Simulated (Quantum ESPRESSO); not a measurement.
# Bilayer T-SnO2: surface electronic structure, part 6 of 6

How far below the vacuum do the levels of bilayer T-SnO2 lie, and where along the normal do they sit?

Quantum ESPRESSO 7.5; DFT, PBEsol, plane waves, ultrasoft GBRV pseudopotentials, scalar-relativistic (the session's first sound run).

So far. Step 2 (The crystal that the slab is cut from): The run ends at a pressure of -4.94 GPa, with forces up to 0.37 eV/Å.

### 9. With spin–orbit coupling

Level of this step: DFT, PBEsol, plane waves, norm-conserving PseudoDojo pseudopotentials, with spin-orbit coupling (Quantum ESPRESSO).

The bands are solved at chosen points on the fixed potential.

File bands.in:

```
&control
  calculation = 'bands'
  prefix = 'pes'
  outdir = './tmp'
  pseudo_dir = './pp'
  verbosity = 'high'
/
&system
  ibrav = 0
  nat = 6
  ntyp = 2
  ecutwfc = 84.0
  ecutrho = 336.0
  occupations = 'smearing'
  nbnd = 68
  smearing = 'fd'
  degauss = 0.00147
  noncolin = .true.
  lspinorb = .true.
/
&electrons
  conv_thr = 6e-09
  mixing_beta = 0.3
  electron_maxstep = 120
  mixing_mode = 'local-TF'
  diago_full_acc = .true.
/
ATOMIC_SPECIES
O 15.9990 O.upf
Sn 118.7100 Sn.upf
CELL_PARAMETERS angstrom
 3.234186100 0.000000000 0.000000000
 -1.617093050 2.800886020 0.000000000
 0.000000000 0.000000000 21.831338350
ATOMIC_POSITIONS crystal
O 0.666666670 0.333333330 0.639743120
Sn 0.000000000 1.000000000 0.594510610
O 0.333333330 0.666666670 0.550075390
O 0.000000000 0.000000000 0.449924610
Sn 0.333333330 0.666666670 0.405489390
O 0.666666670 0.333333330 0.360256880
K_POINTS crystal
61
 0.33333333 0.33333333 0.00000000 1
 0.31666667 0.31666667 0.00000000 1
 0.30000000 0.30000000 0.00000000 1
 0.28333333 0.28333333 0.00000000 1
 0.26666667 0.26666667 0.00000000 1
 0.25000000 0.25000000 0.00000000 1
 ! [... 53 more points ...]
 0.34166667 0.31666667 0.00000000 1
 0.33333333 0.33333333 0.00000000 1
```

Command:

```sh
$ OMP_NUM_THREADS=1 mpirun -n 8 pw.x -nk 8 -in bands.in > bands.out
```

The program printed:

```text
[banner, memory and clock lines left out]
Program PWSCF v.7.5 starts

          URL

     Atomic positions and unit cell read from directory:
     ./tmp/pes.save/

     Message from routine setup:
     using ibrav=0 with symmetry is DISCOURAGED, use correct ibrav instead

     G-vector sticks info

     bravais-lattice index     =            0
     lattice parameter (alat)  =       6.1117  a.u.
     unit-cell volume          =    1334.5578 (a.u.)^3
     number of atoms/cell      =            6
     number of atomic types    =            2
     number of electrons       =        52.00
     number of Kohn-Sham states=           68
     kinetic-energy cutoff     =      84.0000  Ry
     charge density cutoff     =     336.0000  Ry
     Exchange-correlation= PBESOL
                           (   1   4  10   8   0   0   0)
     Non magnetic calculation with spin-orbit

     celldm(1)=   6.111726  celldm(2)=   0.000000  celldm(3)=   0.000000
     celldm(4)=   0.000000  celldm(5)=   0.000000  celldm(6)=   0.000000

     crystal axes: (cart. coord. in units of alat)
               a(1) = (   1.000000   0.000000   0.000000 )
               a(2) = (  -0.500000   0.866025   0.000000 )
               a(3) = (   0.000000   0.000000   6.750180 )

     reciprocal axes: (cart. coord. in units 2 pi/alat)
               b(1) = (  1.000000  0.577351 -0.000000 )
               b(2) = (  0.000000  1.154701  0.000000 )
               b(3) = (  0.000000 -0.000000  0.148144 )

     PseudoPot. # 1 for O  read from file:
     ./pp/O.upf
     Pseudo is Norm-conserving + core correction, Zval =  6.0
     Generated using ONCVPSP code by D. R. Hamann
     Using radial grid of  936 points,  8 beta functions with:
                l(1) =   0
                l(2) =   0
                l(3) =   1
                l(4) =   1
                l(5) =   1
                l(6) =   1
                l(7) =   2
                l(8) =   2

     PseudoPot. # 2 for Sn read from file:
     ./pp/Sn.upf
     Pseudo is Norm-conserving + core correction, Zval = 14.0
     Generated using ONCVPSP code by D. R. Hamann
     Using radial grid of 1648 points, 10 beta functions with:
                l(1) =   0
                l(2) =   0
                l(3) =   1
                l(4) =   1
                l(5) =   1
                l(6) =   1
                l(7) =   2
                l(8) =   2
                l(9) =   2
               l(10) =   2

     atomic species   valence    mass     pseudopotential
     O                 6.00    15.99900     O ( 1.00)
     Sn               14.00   118.71000     Sn( 1.00)

     12 Sym. Ops., with inversion, found ( 6 have fractional translation)

                                    s                        frac. trans.

      isym =  1     identity

 cryst.   s( 1) = (     1          0          0      )
                  (     0          1          0      )
                  (     0          0          1      )

 cart.    s( 1) = (  1.0000000  0.0000000  0.0000000 )
                  (  0.0000000  1.0000000  0.0000000 )
                  (  0.0000000  0.0000000  1.0000000 )

      isym =  2     180 deg rotation - cart. axis [1,0,0]

 cryst.   s( 2) = (     1          0          0      )    f =( -0.3333333 )
                  (    -1         -1          0      )       (  0.3333333 )
                  (     0          0         -1      )       (  0.0000000 )

 cart.    s( 2) = (  1.0000000  0.0000000  0.0000000 )    f =( -0.5000000 )
                  (  0.0000000 -1.0000000  0.0000000 )       (  0.2886750 )
                  (  0.0000000  0.0000000 -1.0000000 )       (  0.0000000 )

      isym =  3     120 deg rotation - cryst. axis [0,0,1]

 cryst.   s( 3) = (     0          1          0      )
                  (    -1         -1          0      )
                  (     0          0          1      )

 cart.    s( 3) = ( -0.5000000 -0.8660258  0.0000000 )
                  (  0.8660250 -0.5000000  0.0000000 )
                  (  0.0000000  0.0000000  1.0000000 )

      isym =  4     120 deg rotation - cryst. axis [0,0,-1]

 cryst.   s( 4) = (    -1         -1          0      )
                  (     1          0          0      )
                  (     0          0          1      )

 cart.    s( 4) = ( -0.5000000  0.8660258  0.0000000 )
                  ( -0.8660250 -0.5000000  0.0000000 )
                  (  0.0000000  0.0000000  1.0000000 )

      isym =  5     180 deg rotation - cryst. axis [0,1,0]

 cryst.   s( 5) = (    -1         -1          0      )    f =( -0.3333333 )
                  (     0          1          0      )       (  0.3333333 )
                  (     0          0         -1      )       (  0.0000000 )

 cart.    s( 5) = ( -0.5000000 -0.8660258  0.0000000 )    f =( -0.5000000 )
                  ( -0.8660250  0.5000000  0.0000000 )       (  0.2886750 )
                  (  0.0000000  0.0000000 -1.0000000 )       (  0.0000000 )

      isym =  6     180 deg rotation - cryst. axis [1,1,0]

 cryst.   s( 6) = (     0          1          0      )    f =( -0.3333333 )
                  (     1          0          0      )       (  0.3333333 )
                  (     0          0         -1      )       (  0.0000000 )

 cart.    s( 6) = ( -0.5000000  0.8660258  0.0000000 )    f =( -0.5000000 )
                  (  0.8660250  0.5000000  0.0000000 )       (  0.2886750 )
                  (  0.0000000  0.0000000 -1.0000000 )       (  0.0000000 )

      isym =  7     inversion

 cryst.   s( 7) = (    -1          0          0      )    f =( -0.3333333 )
                  (     0         -1          0      )       (  0.3333333 )
                  (     0          0         -1      )       (  0.0000000 )

 cart.    s( 7) = ( -1.0000000  0.0000000  0.0000000 )    f =( -0.5000000 )
                  (  0.0000000 -1.0000000  0.0000000 )       (  0.2886750 )
                  (  0.0000000  0.0000000 -1.0000000 )       (  0.0000000 )

      isym =  8     inv. 180 deg rotation - cart. axis [1,0,0]

 cryst.   s( 8) = (    -1          0          0      )
                  (     1          1          0      )
                  (     0          0          1      )

 cart.    s( 8) = ( -1.0000000  0.0000000  0.0000000 )
                  (  0.0000000  1.0000000  0.0000000 )
                  (  0.0000000  0.0000000  1.0000000 )

      isym =  9     inv. 120 deg rotation - cryst. axis [0,0,1]

 cryst.   s( 9) = (     0         -1          0      )    f =( -0.3333333 )
                  (     1          1          0      )       (  0.3333333 )
                  (     0          0         -1      )       (  0.0000000 )

 cart.    s( 9) = (  0.5000000  0.8660258  0.0000000 )    f =( -0.5000000 )
[...]
k(    4) = (   0.2833333   0.4907480   0.0000000), wk =   0.0163934
        k(    5) = (   0.2666667   0.4618804   0.0000000), wk =   0.0163934
        k(    6) = (   0.2500000   0.4330129   0.0000000), wk =   0.0163934
        k(    7) = (   0.2333333   0.4041454   0.0000000), wk =   0.0163934
        k(    8) = (   0.2166667   0.3752779   0.0000000), wk =   0.0163934
        k(    9) = (   0.2000000   0.3464103   0.0000000), wk =   0.0163934
        k(   10) = (   0.1833333   0.3175428   0.0000000), wk =   0.0163934
        k(   11) = (   0.1666667   0.2886753   0.0000000), wk =   0.0163934
        k(   12) = (   0.1500000   0.2598077   0.0000000), wk =   0.0163934
        k(   13) = (   0.1333333   0.2309402   0.0000000), wk =   0.0163934
        k(   14) = (   0.1166667   0.2020727   0.0000000), wk =   0.0163934
        k(   15) = (   0.1000000   0.1732052   0.0000000), wk =   0.0163934
        k(   16) = (   0.0833333   0.1443376   0.0000000), wk =   0.0163934
[...]
cryst. coord.
[...]
k(   54) = (   0.3916667   0.2166667   0.0000000), wk =   0.0163934
        k(   55) = (   0.3833333   0.2333333   0.0000000), wk =   0.0163934
        k(   56) = (   0.3750000   0.2500000   0.0000000), wk =   0.0163934
        k(   57) = (   0.3666667   0.2666667   0.0000000), wk =   0.0163934
        k(   58) = (   0.3583333   0.2833333   0.0000000), wk =   0.0163934
        k(   59) = (   0.3500000   0.3000000   0.0000000), wk =   0.0163934
        k(   60) = (   0.3416667   0.3166667   0.0000000), wk =   0.0163934
        k(   61) = (   0.3333333   0.3333333   0.0000000), wk =   0.0163934

     Dense  grid:   138703 G-vectors     FFT dimensions: (  36,  36, 243)

     Dynamical RAM for                 wfc:      36.00 MB

     Dynamical RAM for     wfc (w. buffer):      36.00 MB

     Dynamical RAM for           str. fact:       4.23 MB

     Dynamical RAM for           local pot:       0.00 MB

     Dynamical RAM for          nlocal pot:      43.42 MB

     Dynamical RAM for                qrad:       7.71 MB

     Dynamical RAM for          rho,v,vnew:      54.23 MB

     Dynamical RAM for           G-vectors:       8.99 MB

     Dynamical RAM for          h,s,v(r/c):       0.85 MB

     Dynamical RAM for          <psi|beta>:       0.34 MB

     Dynamical RAM for                 psi:      72.01 MB

     Dynamical RAM for                hpsi:      72.01 MB

     Dynamical RAM for      wfcinit/wfcrot:      54.11 MB

     The potential is recalculated from file :
     ./tmp/pes.save/charge-density

     negative rho (up, down):  6.529E-08 0.000E+00
     Starting wfcs are   68 randomized atomic wfcs

     Band Structure Calculation
     Davidson diagonalization with overlap

     Computing kpt #:     1  of     8 on this pool

     Computing kpt #:     2  of     8 on this pool

     Computing kpt #:     3  of     8 on this pool

     Computing kpt #:     4  of     8 on this pool

     Computing kpt #:     5  of     8 on this pool

     Computing kpt #:     6  of     8 on this pool

     Computing kpt #:     7  of     8 on this pool

     Computing kpt #:     8  of     8 on this pool

     ethr =  1.15E-11,  avg # of iterations = 48.4

     End of band structure calculation

          k = 0.3333 0.5774 0.0000 ( 17397 PWs)   bands (ev):

   -22.4053 -22.4053 -22.3770 -22.3770 -22.3125 -22.3125 -22.2941 -22.2941
   -21.4160 -21.4160 -21.3922 -21.3922 -21.3032 -21.3032 -21.2934 -21.2934
   -20.9985 -20.9985 -20.9985 -20.9985 -17.5255 -17.5255 -17.4924 -17.4924
   -17.4087 -17.4087 -17.3805 -17.3805  -8.5722  -8.5722  -8.5713  -8.5713
    -5.9114  -5.9114  -5.7182  -5.7182  -5.6098  -5.6098  -5.4622  -5.4622
    -4.5932  -4.5932  -4.5873  -4.5873  -2.2215  -2.2215  -2.1778  -2.1778
    -2.1664  -2.1664  -1.9788  -1.9788   4.2667   4.2667   4.2667   4.2667
     7.6027   7.6027   7.6287   7.6287   8.3308   8.3308   8.5758   8.5758
     8.5941   8.5941   8.7436   8.7436

          k = 0.3167 0.5485 0.0000 ( 17415 PWs)   bands (ev):

   -22.4140 -22.4140 -22.3908 -22.3908 -22.2981 -22.2981 -22.2847 -22.2847
   -21.4162 -21.4162 -21.3931 -21.3931 -21.2992 -21.2992 -21.2899 -21.2899
   -20.9984 -20.9984 -20.9981 -20.9981 -17.6292 -17.6292 -17.5996 -17.5996
   -17.3094 -17.3094 -17.2967 -17.2967  -8.5839  -8.5839  -8.5377  -8.5377
    -5.9393  -5.9393  -5.7381  -5.7381  -5.5640  -5.5640  -5.4752  -5.4752
    -4.6212  -4.6212  -4.4813  -4.4813  -2.2898  -2.2898  -2.1608  -2.1608
    -2.1279  -2.1279  -1.9795  -1.9795   4.2443   4.2443   4.2551   4.2551
     7.5093   7.5093   7.6237   7.6237   8.2119   8.2119   8.4317   8.4317
     8.7872   8.7872   8.8588   8.8588

          k = 0.3000 0.5196 0.0000 ( 17419 PWs)   bands (ev):

[...]
9.0099   9.0099   9.0554   9.0554

          k = 0.2833 0.4907 0.0000 ( 17401 PWs)   bands (ev):

[...]
9.1791   9.1791   9.2504   9.2504

          k = 0.2667 0.4619 0.0000 ( 17383 PWs)   bands (ev):

[...]
9.2630   9.2630   9.4296   9.4296

          k = 0.2500 0.4330 0.0000 ( 17411 PWs)   bands (ev):

[...]
9.2995   9.2995   9.4461   9.4461

          k = 0.2333 0.4041 0.0000 ( 17417 PWs)   bands (ev):

[...]
9.1186   9.1186   9.1772   9.1772

          k = 0.2167 0.3753 0.0000 ( 17377 PWs)   bands (ev):

[...]
8.7611   8.7611   8.8401   8.8401

          k = 0.2000 0.3464 0.0000 ( 17369 PWs)   bands (ev):

[...]
8.4015   8.4015   8.5164   8.5164

          k = 0.1833 0.3175 0.0000 ( 17343 PWs)   bands (ev):

[...]
8.0637   8.0637   8.2274   8.2274

          k = 0.1667 0.2887 0.0000 ( 17355 PWs)   bands (ev):

[...]
7.7579   7.7579   7.9970   7.9970

          k = 0.1500 0.2598 0.0000 ( 17323 PWs)   bands (ev):

[...]
7.4967   7.4967   7.8606   7.8606

          k = 0.1333 0.2309 0.0000 ( 17307 PWs)   bands (ev):

[...]
7.3079   7.3079   7.8350   7.8350

          k = 0.1167 0.2021 0.0000 ( 17281 PWs)   bands (ev):

[...]
7.2309   7.2309   7.8856   7.8856

          k = 0.1000 0.1732 0.0000 ( 17293 PWs)   bands (ev):

[...]
7.2304   7.2304   7.8874   7.8874

          k = 0.0833 0.1443 0.0000 ( 17295 PWs)   bands (ev):

[...]
7.2029   7.2029   7.9679   7.9679

[...]
9.4438   9.4438   9.9919   9.9919

          k = 0.4500 0.3753 0.0000 ( 17363 PWs)   bands (ev):

[...]
9.4426   9.4426   9.9608   9.9608

          k = 0.4417 0.3897 0.0000 ( 17373 PWs)   bands (ev):

[...]
9.4405   9.4405   9.9137   9.9137

          k = 0.4333 0.4041 0.0000 ( 17387 PWs)   bands (ev):

[...]
9.4363   9.4363   9.8490   9.8490

          k = 0.4250 0.4186 0.0000 ( 17377 PWs)   bands (ev):

[...]
9.4280   9.4280   9.7682   9.7682

          k = 0.4167 0.4330 0.0000 ( 17393 PWs)   bands (ev):

[...]
9.4115   9.4115   9.6749   9.6749

          k = 0.4083 0.4474 0.0000 ( 17391 PWs)   bands (ev):

[...]
9.3812   9.3812   9.5732   9.5732

          k = 0.4000 0.4619 0.0000 ( 17381 PWs)   bands (ev):

[...]
-4.2751  -4.2751  -3.7746  -3.7746  -2.4003  -2.4003  -2.3927  -2.3927
    -2.0483  -2.0483  -1.9089  -1.9089   3.9194   3.9194   4.0496   4.0496
     6.5007   6.5007   6.9899   6.9899   8.0729   8.0729   8.5577   8.5577
     9.3318   9.3318   9.4667   9.4667

          k = 0.3917 0.4763 0.0000 ( 17411 PWs)   bands (ev):

   -22.4885 -22.4885 -22.4782 -22.4782 -22.2126 -22.2126 -22.2108 -22.2108
   -21.4122 -21.4122 -21.3959 -21.3959 -21.2527 -21.2527 -21.2480 -21.2480
   -20.9942 -20.9942 -20.9934 -20.9934 -18.0236 -18.0236 -17.9859 -17.9859
   -17.0635 -17.0635 -17.0081 -17.0081  -8.5728  -8.5728  -8.4059  -8.4059
    -6.0399  -6.0399  -5.9146  -5.9146  -5.5008  -5.5008  -5.4366  -5.4366
[... further rows ...]
```

Wall time 5 min (8 MPI ranks of Arm Neoverse V2, shared host).

This step gave:

* gap on the path: 2.086 eV
* least direct gap on the path: 2.377 eV
* valence top on path: 1.00e-4 eV

The electronic bands at the labelled points (eV, zero at the valence-band maximum; v1 is the highest filled band, c1 the lowest empty one):

| point | v4 | v3 | v2 | v1 | c1 | c2 |
| --- | --- | --- | --- | --- | --- | --- |
| K | -0.33 | -0.33 | -0.14 | -0.14 | 6.10 | 6.10 |
| halfway | -0.35 | -0.35 | 0.00 | 0.00 | 4.74 | 4.74 |
| Γ | -0.96 | -0.96 | -0.29 | -0.29 | 2.09 | 2.09 |
| halfway | -0.44 | -0.44 | -0.06 | -0.06 | 4.30 | 4.30 |
| M | -0.46 | -0.46 | -0.05 | -0.05 | 5.06 | 5.06 |
| halfway | -0.26 | -0.26 | -0.04 | -0.04 | 5.59 | 5.59 |
| K | -0.33 | -0.33 | -0.14 | -0.14 | 6.10 | 6.10 |

On this path the gap is indirect, 2.09 eV, with the valence top between K and Γ and the conduction bottom at Γ. The least direct gap is 2.38 eV.

### 10. What came out

```json
{
  "ionisation potential": "8.17 eV",
  "electron affinity (Kohn–Sham)": "6.06 eV"
}
```

**Reading.** The valence top of bilayer T-SnO2 lies 8.17 eV below the vacuum and the lowest empty level 6.06 eV without spin–orbit coupling (8.17 and 6.09 eV with it). The gap on the path is indirect, from a point between K and Γ to Γ; with spin–orbit coupling it is indirect, from a point between K and Γ to Γ, 2.09 eV. The scalar-relativistic gap is 0.24 eV wider than in the crystal as given, the usual direction, since the bands that disperse along the stacking narrow in few sheets; relaxation of the sheet may add to it. The structure comes from a computed Materials Project entry, not from a measurement. The in-plane lattice is the parent's, not this functional's own, and band edges are sensitive to such strain. The affinity uses the Kohn–Sham gap, which is too small, so the true affinity is lower and the true ionisation potential usually higher.

[Logs are printed without paths, hosts, clocks, repeated set-up lines and the standing remarks that a program may print on its own settings, such as how far it seeks lower states.]

[Hosts, paths, dates, database ids (printed as entryN), source tags and the programs' standing remarks are cut or masked in the printed files.]

[Maps of the electrostatic potential energy from the unnamed code leave out the sawtooth potential of an applied field or a dipole correction, so their vacuum need not be flat; work functions include it.]
